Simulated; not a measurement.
## MgO (Fm-3m): V_O, q = −1

How does the lattice of MgO (Fm-3m) respond to V_O at charge −1, and which states lie at the filling edge? The model is a cell of 54 host atoms with 1 O taken out.

Main program and level: unnamed code; plane-wave PAW DFT, r2SCAN; relaxation and single points of a defect supercell at fixed charge in a uniform background.

### 1. Set-up

The cell holds 53 atoms: 27 Mg and 26 O. Its edges and angles: a = 8.925 Å, b = 8.925 Å, c = 8.925 Å, α = 60.0°, β = 60.0°, γ = 60.0°. It derives from MgO (space group Fm-3m). Nearest the centre at fractional (0.500, 0.500, 0.500): Mg46 at 2.10 Å, Mg50 at 2.10 Å, Mg34 at 2.10 Å, Mg28 at 2.10 Å, Mg44 at 2.10 Å, Mg32 at 2.10 Å, O29 at 2.98 Å, O12 at 2.98 Å. The cell carries charge −1.

Coordinates:

```xyz
53
Lattice="0.0000 6.3112 6.3112 6.3112 0.0000 6.3112 6.3112 6.3112 0.0000" Properties=species:S:1:pos:R:3 pbc="T T T"
Mg    0.0000    0.0000    0.0000
O     2.1037    2.1037    2.1037
Mg    2.1037    2.1037    0.0000
O     4.2075    4.2075    2.1037
Mg    4.2075    4.2075    0.0000
O     6.3112    6.3112    2.1037
Mg    2.1037    0.0000    2.1037
O     4.2075    2.1037    4.2075
Mg    4.2075    2.1037    2.1037
O     6.3112    4.2075    4.2075
Mg    6.3112    4.2075    2.1037
O     8.4150    6.3112    4.2075
Mg    4.2075    0.0000    4.2075
O     6.3112    2.1037    6.3112
Mg    6.3112    2.1037    4.2075
O     8.4150    4.2075    6.3112
Mg    8.4150    4.2075    4.2075
O    10.5187    6.3112    6.3112
Mg    0.0000    2.1037    2.1037
O     2.1037    4.2075    4.2075
Mg    2.1037    4.2075    2.1037
O     4.2075    6.3112    4.2075
Mg    4.2075    6.3112    2.1037
O     6.3112    8.4150    4.2075
Mg    2.1037    2.1037    4.2075
O     4.2075    4.2075    6.3112
Mg    4.2075    4.2075    4.2075
Mg    6.3112    6.3112    4.2075
O     8.4150    8.4150    6.3112
Mg    4.2075    2.1037    6.3112
O     6.3112    4.2075    8.4150
Mg    6.3112    4.2075    6.3112
O     8.4150    6.3112    8.4150
Mg    8.4150    6.3112    6.3112
O    10.5187    8.4150    8.4150
Mg    0.0000    4.2075    4.2075
O     2.1037    6.3112    6.3112
Mg    2.1037    6.3112    4.2075
O     4.2075    8.4150    6.3112
Mg    4.2075    8.4150    4.2075
O     6.3112   10.5187    6.3112
Mg    2.1037    4.2075    6.3112
O     4.2075    6.3112    8.4150
Mg    4.2075    6.3112    6.3112
O     6.3112    8.4150    8.4150
Mg    6.3112    8.4150    6.3112
O     8.4150   10.5187    8.4150
Mg    4.2075    4.2075    8.4150
O     6.3112    6.3112   10.5187
Mg    6.3112    6.3112    8.4150
O     8.4150    8.4150   10.5187
Mg    8.4150    8.4150    8.4150
O    10.5187   10.5187   10.5187
```

Screening for the image-charge correction: ε∞ = 3.24, ε0 = 10.37, from a response run on this crystal (DFPT, PBEsol) at that run's own cell.

The cell's shortest repeat is 8.9 Å.

Spin is on, and the cell's moment is fixed at 1 μB.

### 2. Relaxation, r2SCAN

Random displacements of about 0.05 Å break the site symmetry at the start, so that the relaxation can reach a distorted minimum if there is one. Forces are taken at one point at (¼, ¼, ¼). The cell holds 1 electron more than the neutral one, with a uniform background that keeps it neutral on the whole. The electron count is odd, so at least one spin is unpaired; this run locks the moment at 1 μB.

qm1_M1.relax/input.yaml

```yaml
crystal:
  lattice:
    - [0.0, 2.10374764, 2.10374764]
    - [2.10374764, 0.0, 2.10374764]
    - [2.10374764, 2.10374764, 0.0]
  atoms:
    - { symbol: Mg, position: [0.0, 0.0, 0.0] }
    - { symbol: O, position: [0.5, 0.5, 0.5] }
  supercell: [3, 3, 3]
  defects: [{ vacancy: 27 }]
total_charge: -1
basis:
  ecutwfc: 500
  xc_grid: 2
hamiltonian:
  xc: r2scan
  pseudopotentials: { kind: paw, paw: { folder: soft_1 } }
kpoints:
  mp_grid: { grid: [1, 1, 1], shift: [0.25, 0.25, 0.25] }
magnetization:
  spin_polarized: true
  initial_magnetization: 1
  spin_locking: { lock_magnetization: hard }
scf:
  occupations: { method: fixed }
  max_iter: 100
output:
  forces: true
  charged_corrections: { epsilon: 3.24, static_epsilon: 10.37 }
relax:
  f_tol: 0.02
  max_steps: 80
  random_displacement: { amplitude: 0.05, seed: 4052 }
checkpoint:
  write: "../qm1_M1.relax.run"
  compress: false
  write_wavefunctions: true
  write_every: 100000
```

Run with:

```console
dft run input.yaml --threads 4 --pin off --max-ram 7536MiB --backend cpu --events-out ev --progress --plain --runs-dir out
```

Numbers of over 12 decimals in the logs are rounded to 6 here.

Log:

```text
[... repeated set-up lines and file paths are left out, and long positions are rounded to six places ...]
Warning: This run holds its total moment fixed (magnetization.spin_locking.lock_magnetization: hard) and mixes its density by anderson or broyden (scf.mixing.algorithm, typed or taken by auto). [...]
Engine: dft, aarch64-unknown-linux-gnu
Pseudopotentials: kind: paw
Pseudopotential: Mg, paw, valence charge 10, recommended cutoff 500 eV (meta_gga), soft_1/Mg.paw
Pseudopotential: O, paw, valence charge 6, recommended cutoff 500 eV (meta_gga), soft_1/O.paw
Functional definition: r2SCAN
  parameter k0 = 0.174
  parameter k1 = 0.065
  parameter a1 = 4.9479
  exchange = r2scan_x(k0 = k0, k1 = k1, a1 = a1)
  correlation = r2scan_c
Crystal: 53 atoms, lattice volume = 502.776 Å³
Basis set: ecut = 500 eV, 12675 PW (Γ), exchange–correlation on 144×144×144 points (8 copies of the dense FFT grid, shifted against one another)
Bands: 267, of which v1, the nominal top of the filled ones, is band 214 counted from 1 (213 counted from 0)
Symmetry: 1 space group operations
k-points: 1
Non-local potential: Mg, projectors of the file, l = 0: 3, l = 1: 2, l = 2: 1
Non-local potential: O, projectors of the file, l = 0: 2, l = 1: 2, l = 2: 1
PAW form: soft (Blöchl's): semilocal exchange-correlation on the pseudo side does not see the compensation charge
PAW frozen core: Mg, regenerated for the run's functional (the file was generated under x = pbe(κ = 0.804, μ = 0.219515), c = pbe(β = 0.066725))
PAW frozen core: O, regenerated for the run's functional (the file was generated under x = pbe(κ = 0.804, μ = 0.219515), c = pbe(β = 0.066725))
PAW one-centre angular grid: Mg, 302 points (default); XC on 224 Gauss nodes
PAW one-centre angular grid: O, 302 points (default); XC on 160 Gauss nodes
Initial density: superposition of atomic densities (chi_scale 0.1, normalization cell, long waves kept (reshape's long-wave potential 0.33 eV rms))
Starting moments: Σ|m| = 1 μB on 53 of 53 sites
Initial wavefunctions: pseudopotential atomic-orbital guess
Functional: x = r2scan, c = r2scan; τ floored in thin density (d = 2e-4 eV/Å³)
SCF iter   1: F=—  HF=-66855.780902 eV  |F-HF|=—  |Δ(HF+E_count)|=         —  Δρ=3.82e-2 (↑3.46e-2 ↓3.82e-2)  dr2=1.56e1  dr2_τ=4.13e-1  dr2_m=2.97e-2  M=1.000 μB ∫|m|=1.002 μB  β_m=1.20  ethr=3.10e-3  ⟨swp⟩=5.0  Hψ=1548  notcnv=0  defer=100
preconditioner: auto → Resta (q_TF=auto, 2.655 Å⁻¹)  ε∞=3.0  [insulator: Δε(μ)=0.673 eV  Ē_g=16.758 eV  n_scr=168 (ndim 8)  ℏωp=23.9 eV  f_vac=0.000  ε∞_Penn≈3.0]
spin=Collinear: Resta preconditioning applied to the charge; magnetization (m = ρ↑ − ρ↓) channel mixes plain (no charge-response kernel on spin).
SCF iter   2: F=—  HF=-66861.631790 eV  |F-HF|=—  |Δ(HF+E_count)|=    5.85e0  Δρ=2.58e-2 (↑2.58e-2 ↓2.51e-2)  dr2=8.55e0  dr2_τ=7.77e-2  dr2_m=2.31e-3  M=1.000 μB ∫|m|=1.061 μB  β_m=1.20  ethr=3.10e-3  ⟨swp⟩=3.0  Hψ=952  notcnv=0  defer=100  κ⁻¹=1.0e0(r=1)
SCF iter   3: F=—  HF=-66864.978244 eV  |F-HF|=—  |Δ(HF+E_count)|=    3.35e0  Δρ=8.79e-3 (↑8.03e-3 ↓8.79e-3)  dr2=1.02e0  dr2_τ=1.94e-2  dr2_m=1.05e-2  M=1.000 μB ∫|m|=1.120 μB  β_m=1.20  ethr=2.00e-3  ⟨swp⟩=2.5  Hψ=887  notcnv=0  defer=101  κ⁻¹=1.1e-1(r=2)
SCF iter   4: F=—  HF=-66865.944243 eV  |F-HF|=—  |Δ(HF+E_count)|=   9.66e-1  Δρ=4.01e-3 (↑3.92e-3 ↓4.01e-3)  dr2=2.07e-1  dr2_τ=2.83e-3  dr2_m=2.70e-3  M=1.000 μB ∫|m|=1.072 μB  β_m=1.20  ethr=2.39e-4  ⟨swp⟩=4.0  Hψ=1032  notcnv=0  defer=102  κ⁻¹=1.1e-2(r=3)
SCF iter   5: F=—  HF=-66865.995144 eV  |F-HF|=—  |Δ(HF+E_count)|=   5.09e-2  Δρ=2.24e-3 (↑2.23e-3 ↓2.24e-3)  dr2=7.25e-2  dr2_τ=1.07e-3  dr2_m=7.24e-4  M=1.000 μB ∫|m|=1.036 μB  β_m=1.20  ethr=4.84e-5  ⟨swp⟩=4.0  Hψ=870  notcnv=0  defer=103  κ⁻¹=4.8e-3(r=4)
SCF iter   6: F=—  HF=-66866.036285 eV  |F-HF|=—  |Δ(HF+E_count)|=   4.11e-2  Δρ=8.18e-4 (↑7.60e-4 ↓8.18e-4)  dr2=7.05e-3  dr2_τ=1.23e-4  dr2_m=4.80e-4  M=1.000 μB ∫|m|=1.033 μB  β_m=1.20  ethr=1.70e-5  ⟨swp⟩=3.0  Hψ=862  notcnv=0  defer=103  κ⁻¹=1.4e-3(r=5)
SCF iter   7: F=—  HF=-66866.043491 eV  |F-HF|=—  |Δ(HF+E_count)|=   7.21e-3  Δρ=3.82e-4 (↑3.82e-4 ↓3.53e-4)  dr2=1.52e-3  dr2_τ=2.79e-5  dr2_m=8.39e-6  M=1.000 μB ∫|m|=1.038 μB  β_m=1.20  ethr=1.65e-6  ⟨swp⟩=3.0  Hψ=910  notcnv=0  defer=103  κ⁻¹=1.8e-4(r=6)
SCF iter   8: F=—  HF=-66866.045642 eV  |F-HF|=—  |Δ(HF+E_count)|=   2.15e-3  Δρ=1.70e-4 (↑1.66e-4 ↓1.70e-4)  dr2=3.48e-4  dr2_τ=6.83e-6  dr2_m=9.36e-7  M=1.000 μB ∫|m|=1.039 μB  β_m=1.20  ethr=3.55e-7  ⟨swp⟩=2.0  Hψ=648  notcnv=0  defer=103  κ⁻¹=1.7e-5(r=7)
SCF iter   9: F=—  HF=-66866.046213 eV  |F-HF|=—  |Δ(HF+E_count)|=   5.71e-4  Δρ=7.30e-5 (↑7.06e-5 ↓7.30e-5)  dr2=5.62e-5  dr2_τ=1.32e-6  dr2_m=4.74e-7  M=1.000 μB ∫|m|=1.038 μB  β_m=1.20  ethr=8.16e-8  ⟨swp⟩=2.0  Hψ=624  notcnv=0  defer=103  κ⁻¹=5.4e-6(r=8)
SCF iter  10: F=—  HF=-66866.046302 eV  |F-HF|=—  |Δ(HF+E_count)|=   8.91e-5  Δρ=2.59e-5 (↑2.49e-5 ↓2.59e-5)  dr2=6.80e-6  dr2_τ=1.41e-7  dr2_m=7.79e-8  M=1.000 μB ∫|m|=1.039 μB  β_m=1.20  ethr=2.34e-9  ⟨swp⟩=2.5  Hψ=1613  notcnv=0  κ⁻¹=7.5e-7(r=8)
SCF iter  11: F=-66866.046313 eV  HF=-66866.046310 eV  |F-HF|=3.27e-6  |Δ(HF+E_count)|=   7.23e-6  Δρ=1.45e-5 (↑1.45e-5 ↓1.37e-5)  dr2=2.03e-6  dr2_τ=4.82e-8  dr2_m=2.05e-8  M=1.000 μB ∫|m|=1.039 μB  ethr=1.59e-9  ⟨swp⟩=4.0  Hψ=1131  notcnv=0
SCF 1 converged in 11 iterations: F = -66866.046313 eV  dr2 = 2.03e-6
  greatest PAW one-centre occupation: 1.000 electrons in one spin orbital (limit 2), on the Mg atom at site 51 (counted from 0), in its partial waves of l = 0
relax step   1: F+E_penalty+E_count = -66866.04631299 eV  Δ(F+E_penalty+E_count) = +0.000e0 eV  max|allowed force component| = 9.273e-1 eV/Å  Δτ_max = 0.0000 Å  (11 SCF iters, dr2 threshold 1.00e-5 eV, accepted)
[... the SCF cycles and remarks between the steps are left out from here to the last step ...]
relax step   2: F+E_penalty+E_count = -66866.52582695 eV  Δ(F+E_penalty+E_count) = -4.795e-1 eV  max|allowed force component| = 4.793e-1 eV/Å  Δτ_max = 0.0485 Å  (7 SCF iters, dr2 threshold 5.37e-5 eV, accepted)
relax step   3: F+E_penalty+E_count = -66866.77416412 eV  Δ(F+E_penalty+E_count) = -2.483e-1 eV  max|allowed force component| = 4.174e-2 eV/Å  Δτ_max = 0.0415 Å  (7 SCF iters, dr2 threshold 1.44e-5 eV, accepted)
relax step   4: F+E_penalty+E_count = -66866.77465946 eV  Δ(F+E_penalty+E_count) = -4.953e-4 eV  max|allowed force component| = 3.552e-2 eV/Å  Δτ_max = 0.0046 Å  (8 SCF iters, accepted)
SCF iter   1: F=—  HF=-66866.774464 eV  |F-HF|=—  |Δ(HF+E_count)|=         —  Δρ=9.12e-5 (↑8.49e-5 ↓9.12e-5)  dr2=7.67e-5  dr2_τ=1.14e-4  dr2_m=9.55e-7  M=1.000 μB ∫|m|=1.037 μB  β_m=1.20  ethr=1.54e-7  ⟨swp⟩=6.0  Hψ=1267  notcnv=0  defer=102
SCF iter   2: F=—  HF=-66866.775084 eV  |F-HF|=—  |Δ(HF+E_count)|=   6.20e-4  Δρ=6.46e-5 (↑6.46e-5 ↓6.36e-5)  dr2=4.02e-5  dr2_τ=9.23e-7  dr2_m=2.72e-8  M=1.000 μB ∫|m|=1.037 μB  β_m=1.20  ethr=1.80e-8  ⟨swp⟩=2.0  Hψ=879  notcnv=0  defer=100  κ⁻¹=1.0e0(r=1)
SCF iter   3: F=—  HF=-66866.775097 eV  |F-HF|=—  |Δ(HF+E_count)|=   1.22e-5  Δρ=3.14e-5 (↑2.95e-5 ↓3.14e-5)  dr2=9.06e-6  dr2_τ=2.28e-7  dr2_m=3.69e-8  M=1.000 μB ∫|m|=1.037 μB  β_m=1.20  ethr=9.43e-9  ⟨swp⟩=2.0  Hψ=719  notcnv=0  defer=100  κ⁻¹=1.0e-1(r=2)
SCF iter   4: F=—  HF=-66866.775102 eV  |F-HF|=—  |Δ(HF+E_count)|=   5.63e-6  Δρ=8.06e-6 (↑8.06e-6 ↓7.53e-6)  dr2=6.53e-7  dr2_τ=8.97e-9  dr2_m=6.95e-9  M=1.000 μB ∫|m|=1.037 μB  β_m=1.20  ethr=2.12e-9  ⟨swp⟩=2.0  Hψ=862  notcnv=0  defer=100  κ⁻¹=4.8e-3(r=3)
SCF iter   5: F=—  HF=-66866.775103 eV  |F-HF|=—  |Δ(HF+E_count)|=   4.67e-7  Δρ=3.48e-6 (↑3.48e-6 ↓3.20e-6)  dr2=1.10e-7  dr2_τ=1.25e-9  dr2_m=3.00e-9  M=1.000 μB ∫|m|=1.037 μB  β_m=1.20  ethr=1.53e-10  ⟨swp⟩=2.0  Hψ=747  notcnv=0  defer=100  κ⁻¹=1.3e-3(r=4)
SCF iter   6: F=-66866.775103 eV  HF=-66866.775103 eV  |F-HF|=2.45e-8  |Δ(HF+E_count)|=   8.54e-8  Δρ=2.07e-6 (↑1.92e-6 ↓2.07e-6)  dr2=4.19e-8  dr2_τ=5.55e-10  dr2_m=1.23e-10  M=1.000 μB ∫|m|=1.037 μB  ethr=2.34e-11  ⟨swp⟩=3.0  Hψ=1348  notcnv=0
SCF 5 converged in 6 iterations: F = -66866.775103 eV  dr2 = 4.19e-8
relax step   5: F+E_penalty+E_count = -66866.77510282 eV  Δ(F+E_penalty+E_count) = -4.434e-4 eV  max|allowed force component| = 5.044e-3 eV/Å  Δτ_max = 0.0017 Å  (6 SCF iters, accepted)
NSCF: frozen V_eff on 1 k-points
the band table was solved once a step of the walk had ended and its energy, with any forces and stress, was formed, with the checks that follow a solve (2201 applications of the Hamiltonian). They found nothing against the state; [...]
iter 1 solved again at ethr=9.81e-12 eV; its pass at ethr=3.10e-3 eV (dr2=4.19e-8 eV) is discarded
SCF iter   1: F=—  HF=-66866.775103 eV  |F-HF|=—  |Δ(HF+E_count)|=         —  Δρ=2.07e-6 (↑1.93e-6 ↓2.07e-6)  dr2=4.19e-8  dr2_τ=5.55e-10  dr2_m=1.23e-10  M=1.000 μB ∫|m|=1.037 μB  β_m=1.20  ethr=9.81e-12  ⟨swp⟩=1.0  Hψ=1490  notcnv=0
SCF iter   2: F=-66866.775103 eV  HF=-66866.775103 eV  |F-HF|=1.52e-8  |Δ(HF+E_count)|=   1.44e-8  Δρ=1.50e-6 (↑1.50e-6 ↓1.47e-6)  dr2=2.24e-8  dr2_τ=3.14e-10  dr2_m=8.45e-12  M=1.000 μB ∫|m|=1.037 μB  ethr=9.81e-12  ⟨swp⟩=2.0  Hψ=969  notcnv=0
SCF 6 converged in 2 iterations: F = -66866.775103 eV  dr2 = 2.24e-8
NSCF: frozen V_eff on 1 k-points
the band table was solved once a step of the walk had ended and its energy, with any forces and stress, was formed, with the checks that follow a solve (1548 applications of the Hamiltonian). They found nothing against the state; [...]
SCF converged after 2 iterations
Stability not checked: this state was not tested for a lower state beside it, because the mixer in use, unlike msr1, does not test its closes by its own steps (another_mixer; see scf.mixing.algorithm and scf.lower_state_search)
Magnetization: 1.0000 μB (214.0000 up, 213.0000 down)
Absolute magnetization: 1.0364 μB (∫|ρ↑−ρ↓|, with the PAW one-centre terms)
Spin contamination: 0.0006 ħ² per cell (⟨S²⟩ above its minimum at these occupations)
Per-site moments (μB) at R_I (Å): [(0.00712451, 0.868258), (0.00856076, 0.867796), (0.00444889, 0.866203), [... 50 left out ...]
Free energy (F): -66866.775103 eV
Harris-Foulkes:  -66866.775103 eV  (|F-HF|=1.52e-8)
Internal energy: -66866.775103 eV  (E = F + TS)
E sigma→0 (E₀):  -66866.775103 eV
Fermi energy:    13.850747 (↑ 13.850747, ↓ 10.209463) eV
--- Per-component energies (eV) ---
  E_band       = -8497.404150
  E_kinetic    = 6449.386450
  E_local      = -46052.754327  (includes V_loc(G=0)·N_el)
  E_nonlocal   = 6612.395113
  E_hartree    = 15370.348177
  E_xc         = -2602.684063
  E_vxc        = -3749.489687  (∫ρ·V_xc dr)
  E_paw        = -12503.077605  (= ΣΔE_a)
  E_vpaw       = -2736.839816  (= ΣTr[D̂ρ^β])
  E_aug_tail   = 0.007509  (compensation charges beyond the density's cutoff)
  E_vtau       = 239.193631  (kinetic-family band-sum trace: ∫τ·v_τ [+ j·A + Jᵃ·Aᵃ] dr)
  E_ewald      = -34138.858269
  E_core_change = -1.538087  (= ΣΔE_core)
  E_smearing   = -0.000000  (= −TS)
  E_closure    = 0.000000  (closes the sum)
  E_deformation_potential = -18.141862  (in the stress; not in F)
  Σ components = -66866.775103   (vs F -66866.775103, Δ=0.00e0)
--- Forces (eV/Å), atoms counted from 1 ---
  atom   1  Mg    -0.00090170    -0.00080041    -0.00098560
  atom   2  O      0.00082518     0.00155984    -0.00205463
  [... 9 atoms left out ...]
  atom  12  O     -0.00041032    -0.00208221     0.00064474
  [... 3 atoms left out ...]
  atom  16  O     -0.00017649    -0.00081477    -0.00146158
  [... 11 atoms left out ...]
  atom  28  Mg    -0.00040143    -0.00195084    -0.00086760
  atom  29  O     -0.00185281     0.00056168     0.00366888
  [... 1 atom left out ...]
  atom  31  O     -0.00150814    -0.00084179    -0.00195442
  atom  32  Mg    -0.00319559    -0.00068171    -0.00084460
  [... 1 atom left out ...]
  atom  34  Mg     0.00051748     0.00084916    -0.00071409
  [... 9 atoms left out ...]
  atom  44  Mg     0.00124813    -0.00079292     0.00122186
  [... 1 atom left out ...]
  atom  46  Mg     0.00184533    -0.00110373     0.00397068
  [... 3 atoms left out ...]
  atom  50  Mg    -0.00061713     0.00266594     0.00030756
  [... 3 atoms left out ...]
  max |Σ_I F_I| component: 1.79e-2 eV/Å
--- Charged-cell corrections in eV (Makov–Payne, q = -1.000 e, ε = 10.370) ---
  F (periodic)     = -66866.775103  (uncorrected; the corrections below are reported, never added to it)
  E_corr1          = +0.252188  (monopole, q²α_M/2εL)
  F Makov-Payne    = -66866.522915  (F + E_corr1; no measured alignment; for a localised charge, not one spread in a band: unchecked)
  no potential alignment in this run, which stands beside a crystal: run the host's input off dft write-host-input, and read the two finished runs by dft place-levels (neither reads a slab, a wire or a sheet, whose cell leaves a vacuum)
--- Band table (eV) ---
  k-point 0 ↑: bands = ["-67.4030", "-67.4012", "-67.4001", "-67.3999", [... 259 left out ...] "20.9697", "21.1483", "21.1594", "21.1597"]
  k-point 0 ↓: bands = ["-67.3989", "-67.3972", "-67.3961", "-67.3958", [... 259 left out ...] "21.0397", "21.2415", "21.2418", "21.2427"]
--- Relaxed structure (5 steps of the walk, 5 accepted, 0 SCFs on fresh bases) ---
  F+E_penalty+E_count = -66866.77510282 eV   max|allowed force component| = 5.044e-3 eV/Å
  atoms:
    - { symbol: Mg, position: [-0.000135, 0.000153, -0.000171] }
    - { symbol: O, position: [0.166507, 0.166779, 0.166427] }
    [... 9 atoms left out ...]
    - { symbol: O, position: [0.165794, 0.500140, 0.833914] }
    [... 3 atoms left out ...]
    - { symbol: O, position: [0.165797, 0.834222, 0.499822] }
    [... 11 atoms left out ...]
    - { symbol: Mg, position: [0.332329, 0.332608, 0.666799] }
    - { symbol: O, position: [0.499643, 0.499948, 0.834411] }
    [... 1 atom left out ...]
    - { symbol: O, position: [0.499859, 0.834226, 0.165768] }
    - { symbol: Mg, position: [0.332303, 0.667104, 0.332315] }
    [... 1 atom left out ...]
    - { symbol: Mg, position: [0.332907, 0.667695, 0.667385] }
    [... 9 atoms left out ...]
    - { symbol: Mg, position: [0.666832, 0.332573, 0.332274] }
    [... 1 atom left out ...]
    - { symbol: Mg, position: [0.667418, 0.333129, 0.667406] }
    [... 3 atoms left out ...]
    - { symbol: Mg, position: [0.667383, 0.667690, 0.332886] }
    [... 3 atoms left out ...]
```

The job ended after 1.9 min (4 threads of Arm Neoverse V2, shared host; peak memory 2.4 GiB).

Relaxation path:

| step | energy less that of the first step (eV) | largest force component (eV/Å) |
| --- | --- | --- |
| 1 | 0.0000 | 0.9273 |
| 2 | -0.4795 | 0.4793 |
| 3 | -0.7279 | 0.0417 |
| 4 | -0.7283 | 0.0355 |
| 5 | -0.7288 | 0.0050 |

The atoms that moved most (Å, from the sites as typed, ahead of the random displacement):

```
atom      dx      dy      dz  length
Mg44  -0.011  -0.004  -0.004   0.012
Mg34   0.011   0.004   0.004   0.012
Mg46   0.004   0.011   0.003   0.012
Mg50   0.004   0.004   0.011   0.012
Mg32  -0.004  -0.011  -0.004   0.012
Mg28  -0.004  -0.004  -0.011   0.012
 O22  -0.007   0.002  -0.007   0.010
 O33   0.007  -0.003   0.007   0.010
```

The largest force component ends at 0.0050 eV/Å, within the tolerance of 0.02 eV/Å. The energy fell by 0.73 eV, counted from the randomly displaced start.

Neighbours of the ideal centre at the end:

```csv
atom,distance (Å)
Mg46,2.113
Mg28,2.115
Mg50,2.115
Mg34,2.115
Mg44,2.115
Mg32,2.117
O39,2.981
O24,2.981
O12,2.982
O43,2.982
O29,2.983
O45,2.983
O16,2.983
O31,2.983
O33,2.984
O22,2.985
```

[end of part 1 of 2]

[Logs are printed without paths, hosts, clocks, repeated set-up lines and the standing remarks that a program may print on its own settings, such as how far it seeks lower states.]

[Hosts, paths, dates, database ids (printed as entryN), source tags and the programs' standing remarks are cut or masked in the printed files.]

[A defect's name tells the site on which it was built; relaxed atoms can leave that site.]

[For some hosts the program warned that the k-mesh of the response run may be too coarse for force constants and the static dielectric constant; such warnings are not shown here.]
